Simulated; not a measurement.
## H_i (bond centre, by O) in RbIO3 (R3m), charge +1

Wanted: the geometry of H_i (bond centre, by O) at charge +1 in RbIO3 (R3m), and the states that it brings. We take a cell of 60 host atoms with 1 H put in.

Calculated with an electronic-structure code; plane-wave PAW DFT, PBEsol; relaxation and single points of a defect supercell at fixed charge in a uniform background.

### 1. The structure

The cell holds 61 atoms: 12 Rb, 12 I, 36 O and 1 H. Cell: a = 10.058 Å, b = 10.058 Å, c = 12.619 Å, α = 71.7°, β = 71.7°, γ = 65.8°. It derives from RbIO3 (space group R3m). Nearest the centre at fractional (0.509, 0.437, 0.318): H61 at 0.00 Å, I11 at 0.91 Å, O23 at 0.93 Å, O14 at 2.17 Å, O29 at 2.17 Å, O30 at 2.81 Å, O17 at 2.81 Å, Rb5 at 3.39 Å. The cell carries charge +1.

The host's dielectric constants go in as inputs: (4.11, 4.11, 3.51) for the electrons alone, (9.15, 9.15, 7.48) with the ions, from a response run on this crystal (DFPT, PBEsol) at that run's own cell.

The cell's shortest repeat is 10.1 Å.

### 2. Relaxing the atoms, PBEsol

Each atom starts 0.05 Å or so off its site in a random direction. Forces are taken at one point at (¼, ¼, ¼). The cell holds 1 electron fewer than the neutral one, with a uniform background that keeps it neutral on the whole.

Input file qp1.relax/input.yaml:

```yaml
crystal:
  lattice:
    - [-3.1548727, 5.46439986, 7.83265126]
    - [6.3097454, 5.0e-08, 7.8326513]
    - [6.3097454, 10.92879962, -7.0e-08]
  atoms:
    - { symbol: Rb, position: [0.2571769, 0.2571769, 0.37141155] }
    - { symbol: Rb, position: [0.2571769, 0.59051023, 0.03807822] }
    - { symbol: Rb, position: [0.2571769, 0.92384356, 0.20474488] }
    - { symbol: Rb, position: [0.7571769, 0.09051023, 0.28807822] }
    - { symbol: Rb, position: [0.7571769, 0.42384356, 0.45474488] }
    - { symbol: Rb, position: [0.7571769, 0.7571769, 0.12141155] }
    - { symbol: I, position: [0.00137521, 0.00137521, 0.49931239] }
    - { symbol: I, position: [0.00137521, 0.33470854, 0.16597906] }
    - { symbol: I, position: [0.00137521, 0.66804188, 0.33264573] }
    - { symbol: I, position: [0.50137521, 0.16804188, 0.08264573] }
    - { symbol: I, position: [0.50137521, 0.50137521, 0.24931239] }
    - { symbol: I, position: [0.50137521, 0.83470854, 0.41597906] }
    - { symbol: O, position: [0.29807874, 0.26011985, 0.11045035] }
    - { symbol: O, position: [0.29807874, 0.59345319, 0.27711702] }
    - { symbol: O, position: [0.29807874, 0.92678652, 0.44378368] }
    - { symbol: O, position: [0.79807874, 0.09345319, 0.02711702] }
    - { symbol: O, position: [0.79807874, 0.42678652, 0.19378368] }
    - { symbol: O, position: [0.79807874, 0.76011985, 0.36045035] }
    - { symbol: O, position: [0.01960958, 0.20525569, 0.3045491] }
    - { symbol: O, position: [0.01960958, 0.53858902, 0.47121577] }
    - { symbol: O, position: [0.01960958, 0.87192235, 0.13788244] }
    - { symbol: O, position: [0.51960958, 0.03858902, 0.22121577] }
    - { symbol: O, position: [0.51960958, 0.37192235, 0.38788244] }
    - { symbol: O, position: [0.51960958, 0.70525569, 0.0545491] }
    - { symbol: O, position: [0.01960958, 0.20525569, 0.08301827] }
    - { symbol: O, position: [0.01960958, 0.53858902, 0.24968493] }
    - { symbol: O, position: [0.01960958, 0.87192235, 0.4163516] }
    - { symbol: O, position: [0.51960958, 0.03858902, -0.00031507] }
    - { symbol: O, position: [0.51960958, 0.37192235, 0.1663516] }
    - { symbol: O, position: [0.51960958, 0.70525569, 0.33301827] }
    - { symbol: Rb, position: [0.2571769, 0.2571769, 0.87141155] }
    - { symbol: Rb, position: [0.2571769, 0.59051023, 0.53807822] }
    - { symbol: Rb, position: [0.2571769, 0.92384356, 0.70474488] }
    - { symbol: Rb, position: [0.7571769, 0.09051023, 0.78807822] }
    - { symbol: Rb, position: [0.7571769, 0.42384356, 0.95474488] }
    - { symbol: Rb, position: [0.7571769, 0.7571769, 0.62141155] }
    - { symbol: I, position: [0.00137521, 0.00137521, 0.99931239] }
    - { symbol: I, position: [0.00137521, 0.33470854, 0.66597906] }
    - { symbol: I, position: [0.00137521, 0.66804188, 0.83264573] }
    - { symbol: I, position: [0.50137521, 0.16804188, 0.58264573] }
    - { symbol: I, position: [0.50137521, 0.50137521, 0.74931239] }
    - { symbol: I, position: [0.50137521, 0.83470854, 0.91597906] }
    - { symbol: O, position: [0.29807874, 0.26011985, 0.61045035] }
    - { symbol: O, position: [0.29807874, 0.59345319, 0.77711702] }
    - { symbol: O, position: [0.29807874, 0.92678652, 0.94378368] }
    - { symbol: O, position: [0.79807874, 0.09345319, 0.52711702] }
    - { symbol: O, position: [0.79807874, 0.42678652, 0.69378368] }
    - { symbol: O, position: [0.79807874, 0.76011985, 0.86045035] }
    - { symbol: O, position: [0.01960958, 0.20525569, 0.8045491] }
    - { symbol: O, position: [0.01960958, 0.53858902, 0.97121577] }
    - { symbol: O, position: [0.01960958, 0.87192235, 0.63788244] }
    - { symbol: O, position: [0.51960958, 0.03858902, 0.72121577] }
    - { symbol: O, position: [0.51960958, 0.37192235, 0.88788244] }
    - { symbol: O, position: [0.51960958, 0.70525569, 0.5545491] }
    - { symbol: O, position: [0.01960958, 0.20525569, 0.58301827] }
    - { symbol: O, position: [0.01960958, 0.53858902, 0.74968493] }
    - { symbol: O, position: [0.01960958, 0.87192235, 0.9163516] }
    - { symbol: O, position: [0.51960958, 0.03858902, 0.49968493] }
    - { symbol: O, position: [0.51960958, 0.37192235, 0.6663516] }
    - { symbol: O, position: [0.51960958, 0.70525569, 0.83301827] }
    - { symbol: H, position: [0.509396, 0.436964, 0.317734] }
  host:
    repeats: [1, 1, 2]
    atoms:
      - { symbol: Rb, position: [0.2571769, 0.2571769, 0.7428231] }
      - { symbol: Rb, position: [0.2571769, 0.59051023, 0.07615644] }
      # ... 28 more atoms of the perfect host
total_charge: 1
basis:
  ecutwfc: 420
  xc_grid: 2
hamiltonian:
  xc: pbesol
kpoints:
  mp_grid: { grid: [1, 1, 1], shift: [0.25, 0.25, 0.25] }
scf:
  occupations: { method: fixed }
  max_iter: 80
output:
  forces: true
  charged_corrections:
    epsilon: [4.11, 4.11, 3.51]
    static_epsilon: [9.15, 9.15, 7.48]
    defect_position: [0.509396, 0.436964, 0.317734]
relax:
  f_tol: 0.02
  max_steps: 80
  random_displacement: { amplitude: 0.05, seed: 8830 }
checkpoint:
  write: "../qp1.relax.run"
  compress: false
  write_wavefunctions: true
  write_every: 100000
```

The run is started by

```console
$ dft run input.yaml --threads 4 --pin off --max-ram 7536MiB --backend cpu --events-out ev --progress --plain --runs-dir out
```

Numbers of over 12 decimals in the logs are rounded to 6 here.

What it wrote:

```text
[... repeated set-up lines and file paths are left out, and long positions are rounded to six places ...]
Engine: dft, aarch64-unknown-linux-gnu
Pseudopotentials: kind: paw
Pseudopotential: Rb, paw, valence charge 9, recommended cutoff 420 eV (normal), Rb.paw
Pseudopotential: I, paw, valence charge 17, recommended cutoff 420 eV (normal), I.paw
Pseudopotential: O, paw, valence charge 6, recommended cutoff 420 eV (normal), O.paw
Pseudopotential: H, paw, valence charge 1, recommended cutoff 420 eV (normal), H.paw
Functional definition: PBEsol
  exchange = pbesol_x
  correlation = pbesol_c
Crystal: 61 atoms, lattice volume = 1080.247 Å³
Basis set: ecut = 420 eV, 21113 PW (Γ), exchange–correlation on 144×144×180 points (8 copies of the dense FFT grid, shifted against one another)
Bands: 325, of which v1, the nominal top of the filled ones, is band 264 counted from 1 (263 counted from 0)
Symmetry: 1 space group operations
k-points: 1
Non-local potential: Rb, projectors of the file, l = 0: 3, l = 1: 2, l = 2: 2
Non-local potential: I, projectors of the file, l = 0: 2, l = 1: 2, l = 2: 2, l = 3: 2
Non-local potential: O, projectors of the file, l = 0: 2, l = 1: 2, l = 2: 1
Non-local potential: H, projectors of the file, l = 0: 2, l = 1: 1
PAW form: soft (Blöchl's): semilocal exchange-correlation on the pseudo side does not see the compensation charge
PAW frozen core: Rb, regenerated for the run's functional, and the local potential with it (the file was generated under x = pbe(κ = 0.804, μ = 0.219515), c = pbe(β = 0.066725))
PAW frozen core: I, regenerated for the run's functional, and the local potential with it (the file was generated under x = pbe(κ = 0.804, μ = 0.219515), c = pbe(β = 0.066725))
PAW frozen core: O, regenerated for the run's functional, and the local potential with it (the file was generated under x = pbe(κ = 0.804, μ = 0.219515), c = pbe(β = 0.066725))
PAW one-centre angular grid: Rb, 110 points (default); XC on 64 Gauss nodes
PAW one-centre angular grid: I, 590 points (default); XC on 64 Gauss nodes
PAW one-centre angular grid: O, 110 points (default); XC on 64 Gauss nodes
PAW one-centre angular grid: H, 110 points (default); XC on 64 Gauss nodes
Initial density: superposition of atomic densities (neutral atoms scaled as one to the charged cell's electrons: chi_scale 0, normalization atom), corrected by the library's trained network
Initial wavefunctions: pseudopotential atomic-orbital guess
Functional: x = pbesol(κ = 0.804, μ = 0.123457), c = pbesol(β = 0.046)
SCF iter   1: F=—  HF=-147962.085840 eV  |F-HF|=—  |Δ(HF+E_count)|=         —  Δρ=7.01e-2  dr2=7.75e1  ethr=1.77e-3  ⟨swp⟩=6.0  Hψ=1323  notcnv=0  defer=58
preconditioner: auto → Resta (q_TF=auto, 2.421 Å⁻¹)  ε∞=3.8  [insulator: Δε(μ)=0.438 eV  Ē_g=13.193 eV  n_scr=254 (ndim 8)  ℏωp=22.0 eV  f_vac=0.057  ε∞_Penn≈3.8]
SCF iter   2: F=—  HF=-147946.382121 eV  |F-HF|=—  |Δ(HF+E_count)|=    1.57e1  Δρ=3.96e-2  dr2=1.37e1  ethr=1.77e-3  ⟨swp⟩=5.0  Hψ=1158  notcnv=0  defer=59
SCF iter   3: F=—  HF=-147943.345167 eV  |F-HF|=—  |Δ(HF+E_count)|=    3.04e0  Δρ=1.47e-2  dr2=3.59e0  ethr=1.77e-3  ⟨swp⟩=4.0  Hψ=624  notcnv=0  defer=59
SCF iter   4: F=—  HF=-147942.546272 eV  |F-HF|=—  |Δ(HF+E_count)|=   7.99e-1  Δρ=4.82e-3  dr2=3.26e-1  ethr=6.79e-4  ⟨swp⟩=4.0  Hψ=626  notcnv=0  defer=59
SCF iter   5: F=—  HF=-147942.512574 eV  |F-HF|=—  |Δ(HF+E_count)|=   3.37e-2  Δρ=3.22e-3  dr2=1.14e-1  ethr=6.17e-5  ⟨swp⟩=6.0  Hψ=540  notcnv=0  defer=59
SCF iter   6: F=—  HF=-147942.496561 eV  |F-HF|=—  |Δ(HF+E_count)|=   1.60e-2  Δρ=1.14e-3  dr2=1.62e-2  ethr=2.16e-5  ⟨swp⟩=4.0  Hψ=562  notcnv=0  defer=59
SCF iter   7: F=—  HF=-147942.497140 eV  |F-HF|=—  |Δ(HF+E_count)|=   5.79e-4  Δρ=7.34e-4  dr2=6.10e-3  ethr=3.07e-6  ⟨swp⟩=4.0  Hψ=537  notcnv=0  defer=59
SCF iter   8: F=—  HF=-147942.496190 eV  |F-HF|=—  |Δ(HF+E_count)|=   9.50e-4  Δρ=2.25e-4  dr2=6.05e-4  ethr=1.16e-6  ⟨swp⟩=3.0  Hψ=532  notcnv=0  defer=59
SCF iter   9: F=—  HF=-147942.496356 eV  |F-HF|=—  |Δ(HF+E_count)|=   1.66e-4  Δρ=1.17e-4  dr2=1.37e-4  ethr=1.15e-7  ⟨swp⟩=2.0  Hψ=532  notcnv=0  defer=59
SCF iter  10: F=—  HF=-147942.496382 eV  |F-HF|=—  |Δ(HF+E_count)|=   2.56e-5  Δρ=5.98e-5  dr2=3.87e-5  ethr=2.59e-8  ⟨swp⟩=2.0  Hψ=474  notcnv=0  defer=59
SCF iter  11: F=-147942.496389 eV  HF=-147942.496388 eV  |F-HF|=9.14e-7  |Δ(HF+E_count)|=   5.86e-6  Δρ=1.93e-5  dr2=4.02e-6  ethr=1.89e-9  ⟨swp⟩=3.0  Hψ=1237  notcnv=0
SCF 1 converged in 11 iterations: F = -147942.496389 eV  dr2 = 4.02e-6
  greatest PAW one-centre occupation: 1.000 electrons in one spin orbital (limit 2), on the I atom at site 10 (counted from 0), in its partial waves of l = 2
relax step   1: F+E_penalty+E_count = -147942.49638851 eV  Δ(F+E_penalty+E_count) = +0.000e0 eV  max|allowed force component| = 9.260e1 eV/Å  Δτ_max = 0.0000 Å  (11 SCF iters, dr2 threshold 1.00e-5 eV, accepted)
[... the SCF cycles and remarks between the steps are left out from here to the last step ...]
relax step   2: F+E_penalty+E_count = -147962.46094593 eV  Δ(F+E_penalty+E_count) = -1.996e1 eV  max|allowed force component| = 2.245e1 eV/Å  Δτ_max = 0.1950 Å  (8 SCF iters, dr2 threshold 1.00e-4 eV, accepted)
relax step   3: F+E_penalty+E_count = -147967.74615646 eV  Δ(F+E_penalty+E_count) = -5.285e0 eV  max|allowed force component| = 1.012e1 eV/Å  Δτ_max = 0.1950 Å  (8 SCF iters, dr2 threshold 1.00e-4 eV, accepted)
relax step   4: F+E_penalty+E_count = -147970.27815222 eV  Δ(F+E_penalty+E_count) = -2.532e0 eV  max|allowed force component| = 3.088e0 eV/Å  Δτ_max = 0.1971 Å  (8 SCF iters, dr2 threshold 1.00e-4 eV, accepted)
relax step   5: F+E_penalty+E_count = -147971.15542130 eV  Δ(F+E_penalty+E_count) = -8.773e-1 eV  max|allowed force component| = 2.475e0 eV/Å  Δτ_max = 0.1948 Å  (6 SCF iters, dr2 threshold 1.00e-4 eV, accepted)
relax step   6: F+E_penalty+E_count = -147971.52295452 eV  Δ(F+E_penalty+E_count) = -3.675e-1 eV  max|allowed force component| = 2.646e0 eV/Å  Δτ_max = 0.1949 Å  (6 SCF iters, dr2 threshold 1.00e-4 eV, accepted)
relax step   7: F+E_penalty+E_count = -147971.82681501 eV  Δ(F+E_penalty+E_count) = -3.039e-1 eV  max|allowed force component| = 2.801e0 eV/Å  Δτ_max = 0.1977 Å  (6 SCF iters, dr2 threshold 1.00e-4 eV, accepted)
relax step   8: F+E_penalty+E_count = -147972.12457973 eV  Δ(F+E_penalty+E_count) = -2.978e-1 eV  max|allowed force component| = 2.447e0 eV/Å  Δτ_max = 0.1987 Å  (6 SCF iters, dr2 threshold 1.00e-4 eV, accepted)
relax step   9: F+E_penalty+E_count = -147972.38577088 eV  Δ(F+E_penalty+E_count) = -2.612e-1 eV  max|allowed force component| = 1.545e0 eV/Å  Δτ_max = 0.1953 Å  (7 SCF iters, dr2 threshold 1.00e-4 eV, accepted)
relax step  10: F+E_penalty+E_count = -147972.46299534 eV  Δ(F+E_penalty+E_count) = -7.722e-2 eV  max|allowed force component| = 1.564e0 eV/Å  Δτ_max = 0.1949 Å  (7 SCF iters, dr2 threshold 1.00e-4 eV, accepted)
relax step  11: F+E_penalty+E_count = -147972.58087034 eV  Δ(F+E_penalty+E_count) = -1.179e-1 eV  max|allowed force component| = 7.972e-1 eV/Å  Δτ_max = 0.2000 Å  (8 SCF iters, dr2 threshold 1.00e-4 eV, accepted)
relax step  12: F+E_penalty+E_count = -147972.44801772 eV  Δ(F+E_penalty+E_count) = +1.329e-1 eV  max|allowed force component| = 1.001e0 eV/Å  Δτ_max = 0.2000 Å  (8 SCF iters, dr2 threshold 1.00e-4 eV, rejected (line search))
relax step  13: F+E_penalty+E_count = -147972.68247357 eV  Δ(F+E_penalty+E_count) = -1.016e-1 eV  max|allowed force component| = 4.209e-1 eV/Å  Δτ_max = 0.0969 Å  (11 SCF iters, accepted)
relax step  14: F+E_penalty+E_count = -147972.70841225 eV  Δ(F+E_penalty+E_count) = -2.594e-2 eV  max|allowed force component| = 2.591e-1 eV/Å  Δτ_max = 0.0910 Å  (6 SCF iters, dr2 threshold 4.60e-5 eV, accepted)
relax step  15: F+E_penalty+E_count = -147972.72503906 eV  Δ(F+E_penalty+E_count) = -1.663e-2 eV  max|allowed force component| = 2.875e-1 eV/Å  Δτ_max = 0.1007 Å  (6 SCF iters, dr2 threshold 1.87e-5 eV, accepted)
relax step  16: F+E_penalty+E_count = -147972.73315930 eV  Δ(F+E_penalty+E_count) = -8.120e-3 eV  max|allowed force component| = 1.108e-1 eV/Å  Δτ_max = 0.0308 Å  (6 SCF iters, dr2 threshold 3.13e-5 eV, accepted)
relax step  17: F+E_penalty+E_count = -147972.72138475 eV  Δ(F+E_penalty+E_count) = +1.177e-2 eV  max|allowed force component| = 1.579e-1 eV/Å  Δτ_max = 0.1945 Å  (9 SCF iters, dr2 threshold 1.82e-6 eV, rejected (line search))
relax step  18: F+E_penalty+E_count = -147972.74243730 eV  Δ(F+E_penalty+E_count) = -9.278e-3 eV  max|allowed force component| = 7.197e-2 eV/Å  Δτ_max = 0.0961 Å  (10 SCF iters, accepted)
relax step  19: F+E_penalty+E_count = -147972.74413329 eV  Δ(F+E_penalty+E_count) = -1.696e-3 eV  max|allowed force component| = 6.791e-2 eV/Å  Δτ_max = 0.0586 Å  (7 SCF iters, dr2 threshold 7.69e-7 eV, accepted)
relax step  20: F+E_penalty+E_count = -147972.74562689 eV  Δ(F+E_penalty+E_count) = -1.494e-3 eV  max|allowed force component| = 7.265e-2 eV/Å  Δτ_max = 0.0408 Å  (7 SCF iters, dr2 threshold 1.95e-6 eV, accepted)
relax step  21: F+E_penalty+E_count = -147972.74667401 eV  Δ(F+E_penalty+E_count) = -1.047e-3 eV  max|allowed force component| = 4.381e-2 eV/Å  Δτ_max = 0.0197 Å  (6 SCF iters, dr2 threshold 4.70e-6 eV, accepted)
relax step  22: F+E_penalty+E_count = -147972.74706761 eV  Δ(F+E_penalty+E_count) = -3.936e-4 eV  max|allowed force component| = 2.054e-2 eV/Å  Δτ_max = 0.0099 Å  (6 SCF iters, dr2 threshold 6.98e-7 eV, accepted)
SCF iter   1: F=—  HF=-147972.747843 eV  |F-HF|=—  |Δ(HF+E_count)|=         —  Δρ=2.77e-4  dr2=4.06e-4  ethr=7.29e-7  ⟨swp⟩=5.0  Hψ=655  notcnv=0  defer=59
SCF iter   2: F=—  HF=-147972.747773 eV  |F-HF|=—  |Δ(HF+E_count)|=   6.99e-5  Δρ=1.47e-4  dr2=9.94e-5  ethr=7.69e-8  ⟨swp⟩=2.0  Hψ=403  notcnv=0  defer=59
SCF iter   3: F=—  HF=-147972.747189 eV  |F-HF|=—  |Δ(HF+E_count)|=   5.84e-4  Δρ=6.96e-5  dr2=4.59e-5  ethr=1.88e-8  ⟨swp⟩=2.0  Hψ=461  notcnv=0  defer=59
SCF iter   4: F=—  HF=-147972.747182 eV  |F-HF|=—  |Δ(HF+E_count)|=   6.98e-6  Δρ=1.46e-5  dr2=2.26e-6  ethr=8.69e-9  ⟨swp⟩=2.0  Hψ=447  notcnv=0  defer=59
SCF iter   5: F=—  HF=-147972.747182 eV  |F-HF|=—  |Δ(HF+E_count)|=   1.98e-7  Δρ=1.02e-5  dr2=1.02e-6  ethr=4.28e-10  ⟨swp⟩=3.0  Hψ=478  notcnv=0  defer=59
SCF iter   6: F=-147972.747182 eV  HF=-147972.747182 eV  |F-HF|=1.28e-8  |Δ(HF+E_count)|=   9.80e-8  Δρ=2.85e-6  dr2=7.39e-8  ethr=1.89e-11  ⟨swp⟩=4.0  Hψ=1268  notcnv=0
SCF 23 converged in 6 iterations: F = -147972.747182 eV  dr2 = 7.39e-8
relax step  23: F+E_penalty+E_count = -147972.74718211 eV  Δ(F+E_penalty+E_count) = -1.145e-4 eV  max|allowed force component| = 1.399e-2 eV/Å  Δτ_max = 0.0055 Å  (6 SCF iters, accepted)
NSCF: frozen V_eff on 1 k-points
the band table was solved once a step of the walk had ended and its energy, with any forces and stress, was formed, with the checks that follow a solve (1526 applications of the Hamiltonian). They found nothing against the state; [...]
SCF converged after 6 iterations
Free energy (F): -147972.747182 eV
Harris-Foulkes:  -147972.747182 eV  (|F-HF|=1.28e-8)
Internal energy: -147972.747182 eV  (E = F + TS)
E sigma→0 (E₀):  -147972.747182 eV
Fermi energy:    5.443420 eV
--- Per-component energies (eV) ---
  E_band       = -5949.005666
  E_kinetic    = 10893.479879
  E_local      = -46445.926866  (includes V_loc(G=0)·N_el)
  E_nonlocal   = 2757.930518
  E_hartree    = 20046.787263
  E_xc         = -5708.253563
  E_vxc        = -6552.237298  (∫ρ·V_xc dr)
  E_paw        = -93125.157557  (= ΣΔE_a)
  E_vpaw       = -6695.912559  (= ΣTr[D̂ρ^β])
  E_aug_tail   = 0.087642  (compensation charges beyond the density's cutoff)
  E_ewald      = -36399.394617
  E_core_change = 7.700118  (= ΣΔE_core)
  E_smearing   = -0.000000  (= −TS)
  E_closure    = -0.000000  (closes the sum)
  E_deformation_potential = 13.751488  (in the stress; not in F)
  Σ components = -147972.747182   (vs F -147972.747182, Δ=0.00e0)
--- Forces (eV/Å), atoms counted from 1 ---
  atom   1  Rb    -0.00055679    -0.00130016     0.00009014
  atom   2  Rb     0.00104293    -0.00038020    -0.00134325
  [... 1 atom left out ...]
  atom   4  Rb    -0.00115942     0.00082984     0.00046617
  atom   5  Rb    -0.00094055     0.00027006     0.00137417
  [... 5 atoms left out ...]
  atom  11  I     -0.00448838     0.00551946    -0.00031481
  [... 2 atoms left out ...]
  atom  14  O      0.00233744     0.00055854    -0.00056128
  [... 2 atoms left out ...]
  atom  17  O     -0.00161849     0.00011586     0.00029372
  [... 5 atoms left out ...]
  atom  23  O      0.01399228    -0.00820991    -0.01162292
  [... 5 atoms left out ...]
  atom  29  O     -0.00092506     0.00087174    -0.00066222
  atom  30  O     -0.00023055     0.00009938    -0.00177078
  [... 1 atom left out ...]
  atom  32  Rb     0.00164930    -0.00030254    -0.00060609
  [... 28 atoms left out ...]
  atom  61  H     -0.01189127     0.01361941     0.00663895
  max |Σ_I F_I| component: 4.85e-5 eV/Å
--- Charged-cell corrections in eV (Makov–Payne, q = +1.000 e, ε = [9.150, 9.150, 7.480]) ---
  F (periodic)     = -147972.747182  (uncorrected; the corrections below are reported, never added to it)
  E_corr1          = +0.232761  (monopole, q²α_M/2ε̄L, of the cell on which ε is isotropic)
  F Makov-Payne    = -147972.514422  (F + E_corr1; no measured alignment; for a localised charge, not one spread in a band: unchecked)
  no potential alignment in this run, which stands beside a crystal: run the host's input off dft write-host-input, and read the two finished runs by dft place-levels (neither reads a slab, a wire or a sheet, whose cell leaves a vacuum)
--- Band table (eV) ---
  k-point 0: bands = ["-41.7047", "-41.6708", "-41.5893", "-41.5628", [... 317 left out ...] "14.4027", "14.4291", "14.4962", "14.5226"]
--- Relaxed structure (23 steps of the walk, 21 accepted, 0 SCFs on fresh bases) ---
  F+E_penalty+E_count = -147972.74718211 eV   max|allowed force component| = 1.399e-2 eV/Å
  atoms:
    - { symbol: Rb, position: [0.249043, 0.257272, 0.360877] }
    - { symbol: Rb, position: [0.259445, 0.595955, 0.027327] }
    [... 1 atom left out ...]
    - { symbol: Rb, position: [0.762314, 0.091842, 0.279732] }
    - { symbol: Rb, position: [0.760476, 0.431983, 0.448266] }
    [... 5 atoms left out ...]
    - { symbol: I, position: [0.510228, 0.520684, 0.224156] }
    [... 2 atoms left out ...]
    - { symbol: O, position: [0.317367, 0.548578, 0.307674] }
    [... 2 atoms left out ...]
    - { symbol: O, position: [0.797933, 0.438791, 0.186244] }
    [... 5 atoms left out ...]
    - { symbol: O, position: [0.525434, 0.316550, 0.434997] }
    [... 5 atoms left out ...]
    - { symbol: O, position: [0.532405, 0.373026, 0.158057] }
    - { symbol: O, position: [0.521976, 0.708381, 0.326368] }
    [... 1 atom left out ...]
    - { symbol: Rb, position: [0.244584, 0.611846, 0.542055] }
    [... 28 atoms left out ...]
    - { symbol: H, position: [0.421679, 0.378149, 0.426087] }
```

Wall time 5 min (4 threads of Arm Neoverse V2, shared host); peak memory 2.2 GiB; 19 min of CPU time.

(Continued in part 2 of 2.)

[Logs are printed without paths, hosts, clocks, repeated set-up lines and the standing remarks that a program may print on its own settings, such as how far it seeks lower states.]

[Hosts, paths, dates, database ids (printed as entryN), source tags and the programs' standing remarks are cut or masked in the printed files.]

[A defect's name tells the site on which it was built; relaxed atoms can leave that site.]

[For some hosts the program warned that the k-mesh of the response run may be too coarse for force constants and the static dielectric constant; such warnings are not shown here.]
